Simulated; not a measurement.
# GaP (R-3m): from the cell to its phonons

The cell of GaP (R-3m) is at rest. What are its phonons?

Program: an electronic-structure code. Level of theory: DFT LDA, scalar-relativistic, plane waves, PseudoDojo norm-conserving pseudopotentials. Results are calculated unless marked as measured.

**1. Starting point**

The structure is trigonal, space group R-3m (No. 166). The conventional cell has a = 3.794 Å, b = 3.794 Å, c = 18.875 Å, α = 90.00°, β = 90.00°, γ = 120.00°. Nearest to Ga lie 3 P at 2.35 Å and 1 Ga at 2.42 Å. Nearest to P lie 1 P at 2.19 Å and 3 Ga at 2.35 Å. Farther neighbours are not listed.

**2. Modes at Γ**

The cell comes from relaxations at this level that are not shown. The zone centre is the only wavevector solved here; it holds the modes that light can see, as far as symmetry allows. The response to a homogeneous field gives the Born charges and the dielectric tensor, and its change with displacement the Raman tensors.

input.yaml reads:

```yaml
crystal:
  lattice:
    - [1.8969017321, 1.0951767256, 6.2915397606]
    - [-1.8969017321, 1.0951767256, 6.2915397606]
    - [0.0, -2.1903534513, 6.2915397606]
  atoms:
    - { symbol: Ga, position: [0.4359191569, 0.4359191569, 0.4359191569] }
    - { symbol: Ga, position: [0.5640808431, 0.5640808431, 0.5640808431] }
    - { symbol: P, position: [0.0580433647, 0.0580433647, 0.0580433647] }
    - { symbol: P, position: [0.9419566353, 0.9419566353, 0.9419566353] }
kpoints:
  mp_grid: { grid: [9, 9, 9] }
hamiltonian:
  xc: lda
  pseudopotentials: { kind: nc, accuracy: standard }
scf:
  occupations: { method: fixed }
output:
  eigenvalues: true
phonons:
  method: dfpt
  dielectric: true
  rigid_motions: translations
  raman: true
```

Run with:

```sh
$ dft run input.yaml --threads 4 --pin off --max-ram 7168MiB --backend cpu --events-out ev --progress --plain --runs-dir out
```

Log:

```text
Engine: dft, aarch64-unknown-linux-gnu
Pseudopotentials: kind: nc
Pseudopotential: Ga, nc, valence charge 13, recommended cutoff 1088.45545 eV (normal), Ga.nc.paw (PseudoDojo's, or run here from an input of PseudoDojo's; its table is named by hamiltonian.pseudopotentials.accuracy)
Pseudopotential: P, nc, valence charge 5, recommended cutoff 653.07327 eV (normal), P.nc.paw (PseudoDojo's, or run here from an input of PseudoDojo's; its table is named by hamiltonian.pseudopotentials.accuracy)
Functional definition: SPW92
  exchange = slater_x
  correlation = pw_c
Crystal: 4 atoms, lattice volume = 78.422 Å³
Basis set: ecut = 1088.45545 eV, 6357 PW (Γ), exchange–correlation on 144×144×144 points (8 copies of the dense FFT grid, shifted against one another)
Bands: 22, of which v1, the nominal top of the filled ones, is band 18 counted from 1 (17 counted from 0)
Symmetry: 12 space group operations
k-points: 205 of 729 (irreducible under 2 space group operations, time reversal used)
Non-local potential: Ga, projectors of the file, l = 0: 2, l = 1: 2, l = 2: 2
Non-local potential: P, projectors of the file, l = 0: 2, l = 1: 2, l = 2: 2
Initial density: superposition of atomic densities (chi_scale 0.1, normalization cell, long waves kept (reshape's long-wave potential 0.09 eV rms))
Initial wavefunctions: pseudopotential atomic-orbital guess
Functional: x = slater, c = lda
SCF iter   1: F=—  HF=-4536.017490 eV  |F-HF|=—  |Δ(HF+E_count)|=         —  Δρ=4.11e-2  dr2=1.46e0  ethr=3.10e-3  ⟨swp⟩=5.1  Hψ=19056  notcnv=0  defer=359
preconditioner: auto → Resta (q_TF=auto, 2.396 Å⁻¹)  ε∞=4.3  [insulator: Δε(μ)=0.934 eV  Ē_g=13.938 eV  n_scr=22 (ndim 8)  ℏωp=25.2 eV  f_vac=0.000  ε∞_Penn≈4.3]
SCF iter   2: F=—  HF=-4535.716122 eV  |F-HF|=—  |Δ(HF+E_count)|=   3.01e-1  Δρ=2.30e-2  dr2=4.08e-1  ethr=3.10e-3  ⟨swp⟩=2.1  Hψ=6383  notcnv=0  defer=358
SCF iter   3: F=—  HF=-4535.602191 eV  |F-HF|=—  |Δ(HF+E_count)|=   1.14e-1  Δρ=3.01e-3  dr2=9.81e-3  ethr=1.13e-3  ⟨swp⟩=2.3  Hψ=5828  notcnv=0  defer=410
SCF iter   4: F=—  HF=-4535.602610 eV  |F-HF|=—  |Δ(HF+E_count)|=   4.19e-4  Δρ=1.07e-3  dr2=8.53e-4  ethr=2.73e-5  ⟨swp⟩=3.2  Hψ=8727  notcnv=0  defer=410
SCF iter   5: F=—  HF=-4535.602760 eV  |F-HF|=—  |Δ(HF+E_count)|=   1.49e-4  Δρ=3.14e-4  dr2=7.45e-5  ethr=2.37e-6  ⟨swp⟩=2.0  Hψ=8593  notcnv=0  defer=410
SCF iter   6: F=—  HF=-4535.602749 eV  |F-HF|=—  |Δ(HF+E_count)|=   1.11e-5  Δρ=7.71e-5  dr2=2.52e-6  ethr=2.07e-7  ⟨swp⟩=2.0  Hψ=8161  notcnv=0  defer=360
SCF iter   7: F=—  HF=-4535.602864 eV  |F-HF|=—  |Δ(HF+E_count)|=   1.16e-4  Δρ=1.15e-5  dr2=8.42e-8  ethr=7.01e-9  ⟨swp⟩=2.0  Hψ=8200  notcnv=0  defer=91
SCF iter   8: F=—  HF=-4535.602864 eV  |F-HF|=—  |Δ(HF+E_count)|=   3.46e-8  Δρ=2.29e-6  dr2=3.75e-9  ethr=2.34e-10  ⟨swp⟩=2.0  Hψ=8177  notcnv=0  defer=91
SCF iter   9: F=-4535.602864 eV  HF=-4535.602864 eV  |F-HF|=1.09e-11  |Δ(HF+E_count)|=  1.56e-10  Δρ=3.78e-7  dr2=8.97e-11  ethr=1.00e-12  ⟨swp⟩=9.2  Hψ=35420  notcnv=0
SCF 1 converged in 9 iterations: F = -4535.602864 eV  dr2 = 8.97e-11
NSCF: frozen V_eff on 10 k-points
DFPT response loops at Γ: preconditioner auto → Resta (q_TF=auto, 2.396 Å⁻¹)  ε∞=9.0 (no band partly filled); β = 1.00, the filter's whole step (`scf.mixing.beta` (0.50) is not read by the response loops at its default; to damp them type it under 1.00, their step now; it binds the ground state too); Broyden in place of MSR1
── the response to a field inside a basis, on 12×12×12 k-points: an SCF that follows is theirs, and a resumed run solves both again ──
Bands: 19, of which v1, the nominal top of the filled ones, is band 18 counted from 1 (17 counted from 0)
k-points: 182
Initial density: handed on by an earlier stage of this run
Initial wavefunctions: pseudopotential atomic-orbital guess (no wavefunctions were taken with the density)
Eigensolver: Dense (182 Hₖ)
SCF iter   1: F=—  HF=-4535.591755 eV  |F-HF|=—  |Δ(HF+E_count)|=         —  Δρ=1.02e-4  dr2=1.94e-6  ethr=1.00e-1
preconditioner: auto → Resta (q_TF=auto, 2.396 Å⁻¹)  ε∞=5.0  [insulator: Δε(μ)=0.713 eV  Ē_g=12.558 eV  n_scr=22 (ndim 8)  ℏωp=25.2 eV  f_vac=0.002  ε∞_Penn≈5.0]
SCF iter   2: F=—  HF=-4535.591756 eV  |F-HF|=—  |Δ(HF+E_count)|=   2.85e-7  Δρ=5.28e-5  dr2=5.31e-7  ethr=5.38e-9
SCF iter   3: F=—  HF=-4535.591756 eV  |F-HF|=—  |Δ(HF+E_count)|=   1.39e-7  Δρ=4.00e-6  dr2=1.49e-8  ethr=1.48e-9
SCF iter   4: F=—  HF=-4535.591756 eV  |F-HF|=—  |Δ(HF+E_count)|=  1.51e-10  Δρ=1.23e-6  dr2=8.68e-10  ethr=4.13e-11
SCF iter   5: F=-4535.591756 eV  HF=-4535.591756 eV  |F-HF|=2.55e-11  |Δ(HF+E_count)|=  2.76e-10  Δρ=3.21e-7  dr2=5.82e-11  ethr=2.41e-12
SCF 1 converged in 5 iterations: F = -4535.591756 eV  dr2 = 5.82e-11
DFPT response loops at Γ: preconditioner auto → Resta (q_TF=auto, 2.396 Å⁻¹)  ε∞=9.2 (no band partly filled); β = 1.00, the filter's whole step (`scf.mixing.beta` (0.50) is not read by the response loops at its default; to damp them type it under 1.00, their step now; it binds the ground state too); Broyden in place of MSR1
DFPT response loops at Γ: mixed as the last ones told, above
WARN: field response: ε∞ stands inside a basis, on 12×12×12 points; the force constants stand on the 9×9×9 k-mesh, whose period is 10.98 times the interband length at k = (0.0000, 0.0000, 0.0000), direct gap 1.145 eV, under 14: take them and everything formed from them as unconverged, and compare with a denser kpoints.mp_grid
SCF converged after 9 iterations
Free energy (F): -4535.602864 eV
Harris-Foulkes:  -4535.602864 eV  (|F-HF|=1.09e-11)
Internal energy: -4535.602864 eV  (E = F + TS)
E sigma→0 (E₀):  -4535.602864 eV
Fermi energy:    8.107891 eV
--- Per-component energies (eV) ---
  E_band       = -94.243422
  E_kinetic    = 3539.201190
  E_local      = -3666.494205  (includes V_loc(G=0)·N_el)
  E_nonlocal   = -2007.892137
  E_hartree    = 1447.226464
  E_xc         = -1232.562184
  E_vxc        = -853.510995  (∫ρ·V_xc dr)
  E_ewald      = -2615.081992
  E_smearing   = -0.000000  (= −TS)
  E_closure    = 0.000000  (closes the sum)
  Σ components = -4535.602864   (vs F -4535.602864, Δ=0.00e0)
--- Band table (eV; the first three rows and the last of 205) ---
  k-point 0: bands = [... 14 lower, 6.2640, 7.8592, 8.1079, 8.1079, 9.2533, 9.9599, 10.8290, 11.7206]
  k-point 1: bands = [... 14 lower, 6.0882, 6.9192, 7.6190, 7.7561, 10.0475, 10.3753, 11.0494, 12.0196]
  k-point 2: bands = [... 14 lower, 5.1340, 5.7085, 6.9608, 7.0930, 10.3197, 10.6420, 11.0341, 13.0101]
  k-point 204: bands = [... 14 lower, 5.4790, 6.1339, 7.0280, 7.6325, 10.0737, 10.9452, 11.9095, 12.1893]
--- Phonons (Γ-DFPT): 4 representative perturbations + reference, on 205 of 729 k-points (Σ response iterations 14) ---
  k mesh reduced under 2 symmetry operations, with k and −k counted as one. Each operation leaves every solved perturbation unchanged. A smaller set is not considered because the run solves the response to a homogeneous field
  ASR residual: 2.603e-4 → 0.000e0 eV/Å²; symmetrization residual: 2.429e-5 eV/Å²
  ASR residual per site (eV/Å²): 2.60e-4 2.60e-4 3.59e-5 3.59e-5
  Γ frequencies (cm⁻¹): 0.00 0.00 0.00 71.17 71.17 266.00 280.99 338.53 338.53 373.76 373.76 463.64
  ε∞ (high-frequency dielectric tensor):
       11.800187     0.000000     0.000000
        0.000000    11.800187    -0.000000
        0.000000    -0.000000    14.202880
  ε⁰ (static dielectric tensor: ions relaxed, cell fixed):
       12.877619    -0.000000     0.000000
       -0.000000    12.877619    -0.000000
        0.000000    -0.000000    15.165299
  ε⁰ − ε∞ (ionic part):
        1.077432    -0.000000    -0.000000
       -0.000000     1.077432     0.000000
       -0.000000     0.000000     0.962418
  softest optical mode at Γ: 71.17 cm⁻¹; the repairs (sum rule, projections) moved no ω² at Γ by more than (1.89 cm⁻¹)²
  Born effective charges Z* (e; rows j = field, columns β = displacement):
    site 0:
         1.45264   -0.00000   -0.00000
        -0.00000    1.45264    0.00000
        -0.00000    0.00000    1.13958
    site 1:
         1.45264   -0.00000   -0.00000
        -0.00000    1.45264    0.00000
        -0.00000    0.00000    1.13958
    site 2:
        -1.45264    0.00000    0.00000
         0.00000   -1.45264   -0.00000
         0.00000   -0.00000   -1.13958
    site 3:
        -1.45264    0.00000    0.00000
         0.00000   -1.45264   -0.00000
         0.00000   -0.00000   -1.13958
  Z* charge neutrality: 6.292e-3 e pre-enforcement
  solved inside a basis spanned on kpoints, on 12×12×12 k-points transformed towards the longest dipole: ε∞ is read to err by 5.4e-2, Z* by 1.7e-2 e (field_mesh: kpoints solves on kpoints); Z* is corrected for what the basis lacks
  Raman tensors (in the event stream and the table raman_tensors.tsv): an entry may err by 1.2e1 Å², one of the second-order susceptibility by 9.0e-19 pm/V (basis, points and sum rule); their sum over the sites missed zero by 3.775e-15 Å² ahead of its enforcement
  optical modes at Γ without the LO–TO term, one row a degenerate level:
      ω (cm⁻¹)  modes    IR ((D/Å)²/amu)  static Raman (Å⁴/amu)  depolarisation
         71.17      2             0.0000               186.5944           0.750
        266.00      1             0.0000               355.9266           0.540
        280.99      1             2.7940                 0.0000               —
        338.53      2             9.0800                 0.0000               —
        373.76      2             0.0000               136.9786           0.750
        463.64      1             0.0000              2607.2830           0.243
  optical modes at Γ + LO–TO along q̂ = [1.0000, 0.0000, 0.0000]:
      ω (cm⁻¹)  modes    IR ((D/Å)²/amu)  static Raman (Å⁴/amu)  depolarisation
         71.17      2             0.0000               186.5944           0.750
        266.00      1             0.0000               355.9266           0.540
        280.99      1             2.7940                 0.0000               —
        338.53      1             4.5400                 0.0000               —
        353.64      1             4.5400                 0.0000               —
        373.76      2             0.0000               136.9786           0.750
        463.64      1             0.0000              2607.2830           0.243
  optical modes at Γ + LO–TO along q̂ = [0.0000, 1.0000, 0.0000]:
      ω (cm⁻¹)  modes    IR ((D/Å)²/amu)  static Raman (Å⁴/amu)  depolarisation
         71.17      2             0.0000               186.5944           0.750
        266.00      1             0.0000               355.9266           0.540
        280.99      1             2.7940                 0.0000               —
        338.53      1             4.5400                 0.0000               —
        353.64      1             4.5400                 0.0000               —
        373.76      2             0.0000               136.9786           0.750
        463.64      1             0.0000              2607.2830           0.243
  optical modes at Γ + LO–TO along q̂ = [0.0000, 0.0000, 1.0000]:
      ω (cm⁻¹)  modes    IR ((D/Å)²/amu)  static Raman (Å⁴/amu)  depolarisation
         71.17      2             0.0000               186.5944           0.750
        266.00      1             0.0000               355.9266           0.540
        290.36      1             2.7940                 0.0000               —
        338.53      2             9.0800                 0.0000               —
        373.76      2             0.0000               136.9786           0.750
        463.64      1             0.0000              2607.2830           0.243
```

It took 57 min on 4 threads of Arm Neoverse N1, shared host; peak memory 5 GiB.

In the SCF lines HF is the Harris–Foulkes energy and dr2 the Hartree energy of the density residual, in eV; the loop may stop once dr2 is under the threshold and the program's other checks hold. Hψ counts applications of the Hamiltonian.

Numbers from this step:

| Property | Result |
| --- | --- |
| gap on the k-mesh | 0.7484 eV |
| volume per atom | 19.61 Å³ |
| sum-rule residual before enforcement | 2.60e-4 eV/Å² |
| miss of the charge sum rule | 0.006292 e |
| estimated error of the dielectric tensor | 0.05357 |
| estimated error of the Born charges | 0.01674 e |
| point group | -3m |
| highest optical mode at the zone centre (no LO-TO term) | 463.6 cm⁻¹ |
| lowest optical zone-centre mode | 71.17 cm⁻¹ |
| mean high-frequency dielectric constant | 12.60 |
| largest Born charge (third of the trace) | 1.348 e |
| mean static dielectric constant | 13.64 |
| top of the zone-centre spectrum with the field | 463.6 cm⁻¹ |

Without the LO-TO term. Patterns of degenerate modes are one choice out of their space. The modes at Γ (shares of kinetic energy by element, %):

| mode | frequency (cm⁻¹) | symmetry | Ga % | P % |
| --- | --- | --- | --- | --- |
| 1 | 0.0 | acoustic | 69 | 31 |
| 2 | 0.0 | acoustic | 69 | 31 |
| 3 | 0.0 | acoustic | 69 | 31 |
| 4 | 71.2 | Eg | 74 | 26 |
| 5 | 71.2 | Eg | 74 | 26 |
| 6 | 266.0 | A1g | 98 | 2 |
| 7 | 281.0 | A2u | 31 | 69 |
| 8 | 338.5 | Eu | 31 | 69 |
| 9 | 338.5 | Eu | 31 | 69 |
| 10 | 373.8 | Eg | 26 | 74 |
| 11 | 373.8 | Eg | 26 | 74 |
| 12 | 463.6 | A1g | 2 | 98 |

Displacements in mode 5 (71.2 cm⁻¹), the largest set to 1:
```
Ga1 -1.00  0.00  0.00
Ga2  1.00  0.00  0.00
P3  -0.88  0.00  0.00
P4   0.88  0.00  0.00
```

Displacements in mode 12 (463.6 cm⁻¹), the largest set to 1:
```
Ga1  0.00  0.00 -0.09
Ga2  0.00  0.00  0.09
P3   0.00  0.00  1.00
P4   0.00  0.00 -1.00
```

Optical modes at the zone centre, without and with the macroscopic field of the longitudinal modes; each column is sorted by frequency, so a row need not hold one and the same mode. Modes with and without the field, by row:

| rank among optical modes | no field (cm⁻¹) | q along (1, 0, 0) (cm⁻¹) | q along (0, 0, 1) (cm⁻¹) |
| --- | --- | --- | --- |
| 1 | 71.2 | 71.2 | 71.2 |
| 2 | 71.2 | 71.2 | 71.2 |
| 3 | 266 | 266 | 266 |
| 4 | 281 | 281 | 290.4 |
| 5 | 338.5 | 338.5 | 338.5 |
| 6 | 338.5 | 353.6 | 338.5 |
| 7 | 373.8 | 373.8 | 373.8 |
| 8 | 373.8 | 373.8 | 373.8 |
| 9 | 463.6 | 463.6 | 463.6 |

Born charge (rows field, columns displacement) (e), principal values of the symmetric part by kind of site:

| atom | atoms with these values | low | middle | high | mean |
| --- | --- | --- | --- | --- | --- |
| Ga1 | 2 | 1.14 | 1.45 | 1.45 | 1.35 |
| P3 | 2 | -1.45 | -1.45 | -1.14 | -1.35 |

In full for P3:

```
-1.45  0.00  0.00
 0.00 -1.45  0.00
 0.00  0.00 -1.14
```

High-frequency dielectric tensor:

```
11.80  0.00  0.00
 0.00 11.80  0.00
 0.00  0.00 14.20
```

Static dielectric tensor (ions relaxed, fixed cell):

```
12.88  0.00  0.00
 0.00 12.88  0.00
 0.00  0.00 15.17
```

Transverse modes. Lines of the infrared spectrum (strongest = 100):

| position (cm⁻¹) | label | relative intensity |
| --- | --- | --- |
| 71 | Eg | 0.0 |
| 266 | A1g | 0.0 |
| 281 | A2u | 31 |
| 338 | Eu | 100 |
| 374 | Eg | 0.0 |
| 464 | A1g | 0.0 |

Activity x (w_L - w)^4 (n + 1)/w, 532 nm, 300 K; the tensors are static ones, while 532 nm light lies above the computed direct gap, where resonance would change the heights; modes without the macroscopic field alone. Lines of the Raman spectrum (strongest = 100):

| position (cm⁻¹) | label | relative intensity |
| --- | --- | --- |
| 71 | Eg | 100 |
| 266 | A1g | 20 |
| 281 | A2u | 0.0 |
| 338 | Eu | 0.0 |
| 374 | Eg | 4.5 |
| 464 | A1g | 64 |

Before it was imposed, the acoustic sum rule was missed by 2.6e-4 eV/Å² and the charge sum rule by 0.0063 e. Small misses are needed for a sound result but don't prove that mesh and cutoff are converged. The lowest optical mode is real, 71.2 cm⁻¹.

The log warns of the k mesh: “the force constants stand on the 9×9×9 k-mesh, whose period is 10.98 times the interband length at k = (0.0000, 0.0000, 0.0000), direct gap 1.145 eV, under 14: take them and everything formed from them as unconverged”.

**3. Another isotope**

An isotope changes the mass and not the force constants, so no new electronic calculation is needed; the shifts show which modes move this element.

The same force constants with the mass of Ga changed from 69.723 to 70.925 u (phonopy, no LO-TO term). Both lists are sorted by frequency; levels can cross, so a row need not hold one and the same mode. Modes under 3 cm⁻¹ are left out. Isotope shifts, by row:

| q | rank | natural mass (cm⁻¹) | changed mass (cm⁻¹) |
| --- | --- | --- | --- |
| 0 0 0 | 4 | 71.17 | 70.72 |
| 0 0 0 | 5 | 71.17 | 70.72 |
| 0 0 0 | 6 | 266 | 263.8 |
| 0 0 0 | 7 | 281 | 280.3 |
| 0 0 0 | 8 | 338.5 | 337.6 |
| 0 0 0 | 9 | 338.5 | 337.6 |
| 0 0 0 | 10 | 373.8 | 372.9 |
| 0 0 0 | 11 | 373.8 | 372.9 |
| 0 0 0 | 12 | 463.6 | 463.6 |

A mode of this element alone would shift by -0.85 %. The highest zone-centre frequency without the field goes from 463.6 to 463.6 cm⁻¹ (-0.0 %). The product of the frequency ratios over all optical modes at Γ is 0.967; the product rule, (m/m′)^(3k/2) (M′/M)^(3/2) with k = 2 such atoms and M the mass of the cell, gives 0.967.

**4. Outcome**

| Quantity | Value |
| --- | --- |
| space group (within 0.01 Å) | R-3m |
| volume per atom | 19.6 Å³ |
| gap on the k-mesh | 0.748 eV |
| highest optical mode at the zone centre (no LO-TO term) | 464 cm⁻¹ |
| top of the zone-centre spectrum with the field | 464 cm⁻¹ |
| lowest optical zone-centre mode | 71.2 cm⁻¹ |
| mean high-frequency dielectric constant | 12.6 |
| mean static dielectric constant | 13.6 |
| largest Born charge (third of the trace) | 1.35 e |
| imaginary modes at Γ (the only wavevector solved) | none |

What this shows: The structure is stable against zone-centre distortions, since no mode there is imaginary; other wavevectors were not solved, so zone-boundary instabilities are untested. Without the field, the optical modes at Γ span 71 to 464 cm⁻¹. No dispersion was computed. The highest mode in this list at Γ, 463.6 cm⁻¹, is mostly motion of P (98 % of the kinetic energy). The macroscopic field leaves the top of the zone-centre spectrum where it is. Lattice motion raises the mean dielectric constant from 12.60 to 13.64. The strongest infrared line is at 338 cm⁻¹. Averaged over orientations, the strongest Raman line at 532 nm and 300 K is at 71 cm⁻¹. The tensors are the static, non-resonant ones, while 532 nm light (2.33 eV) lies above the computed gap. With the field response the log warns that the k mesh is coarse for the force constants too, so the frequencies may not be converged. These are harmonic frequencies at zero temperature: anharmonic shifts, linewidths and thermal expansion are left out.

[Logs are printed without paths, hosts, clocks, repeated set-up lines and the standing remarks that a program may print on its own settings, such as how far it seeks lower states.]

[Hosts, paths, dates, database ids (printed as entryN), source tags and the programs' standing remarks are cut or masked in the printed files.]
